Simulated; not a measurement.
# Charge state 0 of V_O (site 2) in LiLaO2 (P2_1/c), part 2 of 2

Aim: the structure, spin and electronic states of V_O (site 2) in LiLaO2 (P2_1/c) with charge 0. The model is a cell of 64 host atoms with 1 O taken out.

Plane-wave PAW DFT, PBEsol; relaxation and single points of a defect supercell.

So far: The starting structure; Relaxation, PBEsol.

**3. Single point**

Level of this step: plane-wave PAW DFT, PBEsol; single point of a neutral defect supercell on the structure relaxed with PBEsol.

Defect states can disperse in a cell of this size, so the energy is taken again at a 2×2×2 shifted mesh, on the relaxed structure. This run also reports how far each state near the gap is spread.

The sampling is now a 2×2×2 shifted mesh.

File q0.point/input.yaml:

```yaml
crystal:
  checkpoint: "../q0.relax.run"
  host: checkpoint
basis:
  ecutwfc: 420
  xc_grid: 2
hamiltonian:
  xc: pbesol
kpoints:
  mp_grid: { grid: [2, 2, 2], shift: [0.5, 0.5, 0.5] }
scf:
  occupations: { method: fermi_dirac, width: 0.01 }
  max_iter: 80
output:
  forces: true
  eigenvalues: true
  charged_corrections:
    epsilon: [4.5, 4.58, 4.51]
    static_epsilon: [[20.94, 0.0, 1.74], [0.0, 19.87, 0.0], [1.74, 0.0, 23.55]]
    defect_position: [0.387811, 0.302505, 0.175212]
  eigenstates: { localisation: true }
  populations: true
  band_densities: [{ bands: [v1, v1] }, { bands: [c1, c1] }]
  write_density: true
  write_potential: true
  volumetric_format: npy
  elf: true
checkpoint:
  read: "../q0.relax.run"
  write: "../q0.point.run"
  compress: false
  write_wavefunctions: false
  write_every: 100000
```

The run is started by

```bash
$ dft run input.yaml --threads 4 --pin off --max-ram 7536MiB --backend cpu --events-out ev --progress --plain --runs-dir out
```

Numbers of over 12 decimals in the logs are rounded to 6 here.

Output:

```text
[...]
crystal.checkpoint: the structure is that of <dir>, a `relax` run, at its step 7: its result, under pbesol at a charge of 0 e; 63 atoms read, 0 with a starting moment; crystal.structure_sha256 for this input is
La: projections on atomic orbitals take those of the free atom [Kr 4d10] 4f0 5s2 5p6 5d1 6s2, of charge +0.00 (hamiltonian.pseudopotentials.projection_atoms); the dataset's partial waves leave at most 1.9e-5 of an orbital's norm unspanned inside its sphere
[...]
Crystal: 63 atoms, lattice volume = 819.245 Å³
Basis set: ecut = 420 eV, 16015 PW (Γ), exchange–correlation on 150×128×150 points (8 copies of the dense FFT grid, shifted against one another)
Bands: 268, of which v1, the nominal top of the filled ones, is band 205 counted from 1 (204 counted from 0)
Symmetry: 1 space group operations
[...]
k-points: 4 of 8 (time reversal used)
[...]
Stability of the state it starts from, as read at its close in the unpolarized treatment: not read negative (Ritz values of 1 − χ₀K, real part plus size of imaginary part, from 1.1 to 1.4, by its mixing steps under no symmetry)
[...]
iter 1 solved again at ethr=9.62e-7 eV; its pass at ethr=3.10e-3 eV (dr2=3.94e-3 eV) is discarded
[...]
SCF iter   7: F=-119311.752111 eV  HF=-119311.752111 eV  |F-HF|=2.21e-9  |Δ(HF+E_count)|=   4.96e-8  Δρ=1.10e-6  dr2=1.13e-8  ethr=2.44e-11  ⟨swp⟩=7.0  Hψ=6169  notcnv=0
SCF 1 converged in 7 iterations: F = -119311.752111 eV  dr2 = 1.13e-8
[...]
SCF converged after 7 iterations
Free energy (F): -119311.752111 eV
[...]
Internal energy: -119311.752111 eV  (E = F + TS)
E sigma→0 (E₀):  -119311.752111 eV
Fermi energy:    11.963549 eV
[...]
--- Forces (eV/Å), atoms counted from 1 ---
  atom   1  Li     0.00813898    -0.00372350    -0.00444672
  atom   2  Li    -0.00424925     0.00235013     0.00020311
  [... 11 atoms left out ...]
  atom  14  Li     0.00882445    -0.00625525     0.02345318
  [... 3 atoms left out ...]
  atom  18  La    -0.01065042    -0.00490608    -0.02211023
  [... 2 atoms left out ...]
  atom  21  La     0.01491501    -0.02474856     0.00265924
  [... 6 atoms left out ...]
  atom  28  La    -0.01044704     0.02942032     0.03051653
  atom  29  La    -0.01459198     0.00044405     0.02968459
  [... 3 atoms left out ...]
  atom  33  O     -0.00156516    -0.00332501     0.03684863
  [... 2 atoms left out ...]
  atom  36  O      0.01498987    -0.00321379    -0.02397605
  [... 14 atoms left out ...]
  atom  51  O     -0.00773857    -0.00528801    -0.01024288
  [... 9 atoms left out ...]
  atom  61  O      0.00345780     0.00136501     0.00691894
  [... 2 atoms left out ...]
  max |Σ_I F_I| component: 1.77e-5 eV/Å
--- Band table (eV) ---
[...]
[... further k-points left out ...]
--- Löwdin populations: 63 sites ---
  site symbol       q [e]
     0     Li      2.3320
     1     Li      2.2570
  [... 11 atoms left out ...]
    13     Li      2.2940
  [... 3 atoms left out ...]
    17     La     10.3613
  [... 2 atoms left out ...]
    20     La     10.3455
  [... 6 atoms left out ...]
    27     La     10.3802
    28     La     10.3803
  [... 3 atoms left out ...]
    32      O      6.6710
  [... 2 atoms left out ...]
    35      O      6.6605
  [... 14 atoms left out ...]
    50      O      6.7174
  [... 9 atoms left out ...]
    60      O      6.7292
  [... 2 atoms left out ...]
  spilling = 0.004565 (of n_electrons = 410.000000)
--- Band densities, each state counted as filled ---
  window                                       electrons  max residual (eV)  cut levels
  bands: [v1, v1]                               2.000000             2.9e-9           0
  bands: [c1, c1]                               2.000000             1.6e-4           0
```

Run time: 73 s. Hardware: 4 threads of Intel Xeon Platinum 8259CL at 2.50GHz (Skylake/Cascade Lake), shared host; peak memory 4.2 GiB.

In the SCF lines HF is the Harris–Foulkes energy and dr2 the Hartree energy of the density residual, in eV; the loop may stop once dr2 is under the threshold and the program's other checks hold. Hψ counts applications of the Hamiltonian.

Under PBEsol at a 2×2×2 shifted mesh the largest force component on this structure is 0.04 eV/Å.

From eigenstates.tsv, first k-point; energies on the run's zero. The participation number counts the atoms that a state is spread over, of 63; bands count from 0.

```csv
spin,band,energy (eV),occupation,participation,largest share on,share
both,199,8.225,2.00,32.0,O47,0.06
both,200,8.264,2.00,30.1,O45,0.06
both,201,8.278,2.00,32.1,O53,0.06
both,202,8.380,2.00,30.4,O37,0.06
both,203,8.418,2.00,29.5,O38,0.06
both,204,11.618,2.00,10.4,Li1,0.15
both,205,12.440,0.00,24.5,La18,0.10
both,206,12.548,0.00,27.8,La29,0.11
both,207,12.580,0.00,39.2,La19,0.06
both,208,12.625,0.00,36.1,La22,0.07
both,209,12.712,0.00,36.3,La22,0.06
```

Under PBEsol at the first k-point of a 2×2×2 shifted mesh, the highest filled state is spread over 10 of 63 atoms, and the lowest empty one, 0.82 eV above it, is spread over 25 of 63 atoms.

Löwdin populations of the atoms near the centre, and their excess over far atoms of the same element, which can also hold differences between inequivalent host sites (the log counts sites from 0):

```csv
atom,distance from the centre (Å),electrons,excess
Li1,2.22,2.332,0.074
Li14,2.29,2.294,0.036
La29,2.53,10.380,0.133
La18,2.54,10.361,0.114
La21,2.57,10.345,0.098
La28,2.61,10.380,0.133
O36,2.89,6.660,-0.035
O33,2.89,6.671,-0.025
```

Smooth density of the highest filled band in the ac plane at fractional y = 0.303, through the centre, with atoms of Li and La and O within 0.45 Å of it.

Ten steps, logarithmic in the rise over the least value, from '0' (0.00 Å⁻³) to '9' (0.10 Å⁻³), each cell a mean:
```
1210101233357763110000011221320
0000000001455665431000001110000
0000000001136776431000000000000
0000000000146654321000000000000
0000000000123433210000000000000
0000000000001111000000000000000
0000000000000000000000000000100
0000000000000000000000000001100
0000000000000000000000000000000
0000000000111100112111000000000
0000000000124332111111000000000
0000000000023530000000000000000
0000000000002201110000000000000
0000000001100233321000000001000
0000000024424555430121000010000
0000000125556777640121000000000
0000000014678888751111000000000
0000000147899998863000000000000
0100010368999999864200000000000
1110353589999998764200000000000
1232563789999998642100000000000
1344674789999976420000000000122
1345673578888643200000000112574
1342441466664676300000001234773
```
Columns run along a (11.0 Å), rows up along c (11.0 Å). Atoms in or near the plane, at fractional coordinates: Li at (0.33, 0.35), Li at (0.84, 0.85), La at (0.11, 0.07), La at (0.61, 0.56), La at (0.39, 0.93), La at (0.88, 0.43), O at (0.89, 0.67), O at (0.41, 0.53), O at (0.92, 0.03).

Smooth density of the lowest empty band in the ac plane at fractional y = 0.303, through the centre, with atoms of Li and La and O within 0.45 Å of it.

Ten steps, logarithmic in the rise over the least value, from '0' (0.00 × 1e-2 Å⁻³) to '9' (3.39 × 1e-2 Å⁻³), each cell a mean:
```
3555312345667764332211222236532
4443111133445666543211222222123
4431101111356776543101122111234
4321111013556665432000000112234
3212100013444443310001223211233
1234321011111221100013555421343
2455432001111100121036776534662
5665431013343201344368886567742
6665420134555413577668864466435
7654211245567634688876543232367
7531111123468854456678876654578
3210012221259964689657777776676
4332024454578657999635666787665
5432124555543689998513334455665
4431023456637899986322112455444
3320012347678999974232124565333
2110011124789998742442024554222
0000124566788775446542012322111
1121146776665434667643100000000
2345468865422356776542111110001
3577678643234567765431112211111
3566764444555666653210011212432
1345534556665566531000000014651
1345424556665666300000111115652
```
Columns run along a (11.0 Å), rows up along c (11.0 Å). Atoms in or near the plane, at fractional coordinates: Li at (0.33, 0.35), Li at (0.84, 0.85), La at (0.11, 0.07), La at (0.61, 0.56), La at (0.39, 0.93), La at (0.88, 0.43), O at (0.89, 0.67), O at (0.41, 0.53), O at (0.92, 0.03).

Valence density in the ac plane at fractional y = 0.303, through the centre, with atoms of Li and La and O within 0.45 Å of it. It is the smooth field of the valence electrons, not physical close to the nuclei.

Values in e/Å³, 13 rows by 16 columns, each cell a mean:
```
0.1 0.2 0.3 0.2 0.2 0.9 1.6 1.4 0.4 0.2 0.2 0.1 0.1 0.6 1.5 0.4
0.1 0.2 0.7 0.5 0.2 0.6 0.9 0.4 0.1 0.1 0.1 0.1 0.3 2.0 0.2 0.0
0.1 0.2 0.3 0.2 0.2 0.2 0.1 0.0 0.0 0.1 0.3 0.2 0.7 1.8 0.2 0.1
0.1 0.1 0.1 0.1 0.2 0.1 0.1 0.0 0.1 0.2 0.3 0.2 0.1 0.8 3.0 1.0
0.1 0.0 0.1 0.1 0.1 0.1 0.1 0.2 0.2 0.7 1.4 1.0 0.4 2.3 3.8 0.6
0.2 0.2 0.4 0.3 0.1 0.4 2.9 2.1 0.5 1.4 1.6 0.8 0.2 0.4 0.5 0.5
0.4 0.3 0.4 0.2 0.1 1.0 3.8 1.2 0.3 0.6 0.5 0.2 0.1 0.6 1.5 1.4
0.1 0.1 0.1 0.1 0.1 0.6 0.3 0.1 0.1 0.2 0.5 0.4 0.2 0.9 1.4 0.9
0.0 0.1 0.2 0.2 1.2 3.8 0.2 0.1 0.1 0.3 0.6 0.3 0.2 0.3 0.3 0.1
0.1 0.2 0.3 0.2 0.1 0.1 0.1 0.1 0.1 0.1 0.1 0.1 0.2 0.2 0.1 0.0
0.1 0.3 0.7 0.6 0.2 0.1 0.1 0.1 0.1 0.0 0.0 0.1 0.1 0.1 0.1 0.1
0.3 1.2 1.6 1.1 0.2 0.1 0.1 0.2 0.1 0.1 0.2 0.2 0.1 0.1 0.6 0.7
0.5 1.2 1.1 0.4 0.1 0.3 0.9 1.1 0.4 0.3 0.5 0.3 0.1 0.8 4.8 2.5
```
Columns run along a (11.0 Å), rows up along c (11.0 Å). Atoms in or near the plane, at fractional coordinates: Li at (0.33, 0.35), Li at (0.84, 0.85), La at (0.11, 0.07), La at (0.61, 0.56), La at (0.39, 0.93), La at (0.88, 0.43), O at (0.89, 0.67), O at (0.41, 0.53), O at (0.92, 0.03).

**4. What came out**

* charge: 0
* total moment: none, the run has no spin polarisation
* energy gained in the first finished relaxation of this state as set up: 0.85 eV, from the randomly displaced start
* largest displacement from the ideal sites: 0.18 Å
* atoms nearest to the centre: Li 2.22, Li 2.29, La 2.53, La 2.54, La 2.57, La 2.61 Å
* highest filled state at the first k-point: spread over 10 of 63 atoms
* lowest empty state at the first k-point: 0.82 eV above it, spread over 25 of 63 atoms

At charge 0 the cell relaxes by 0.85 eV from its start (a figure that depends in part on that start) in its first finished relaxation; after the last one (PBEsol) atoms stand up to 0.18 Å from the ideal sites; at the first k-point the highest filled state is spread over 10 of 63 atoms and the lowest empty one lies 0.82 eV above it. place-levels (PBEsol) holds charge 0 at 0 μB (lowest) and 2 μB (0.33 eV over the lowest), and puts (+1/0) at 3.11 eV and (0/−1) at 3.70 eV above the valence top, with a gap of 3.74 eV. The energy fell by 0.853 eV from the randomly displaced start; against the sites as typed, Li14 ends farthest off, by 0.18 Å, once the mean shift is taken out. What this leaves open: PBEsol makes the gap too small and tends to spread out bound carriers; spin–orbit coupling, which can matter with heavy atoms, is left out.

[Logs are printed without paths, hosts, clocks, repeated set-up lines and the standing remarks that a program may print on its own settings, such as how far it seeks lower states.]

[Hosts, paths, dates, database ids (printed as entryN), source tags and the programs' standing remarks are cut or masked in the printed files.]

[A defect's name tells the site on which it was built; relaxed atoms can leave that site.]

[For some hosts the program warned that the k-mesh of the response run may be too coarse for force constants and the static dielectric constant; such warnings are not shown here.]
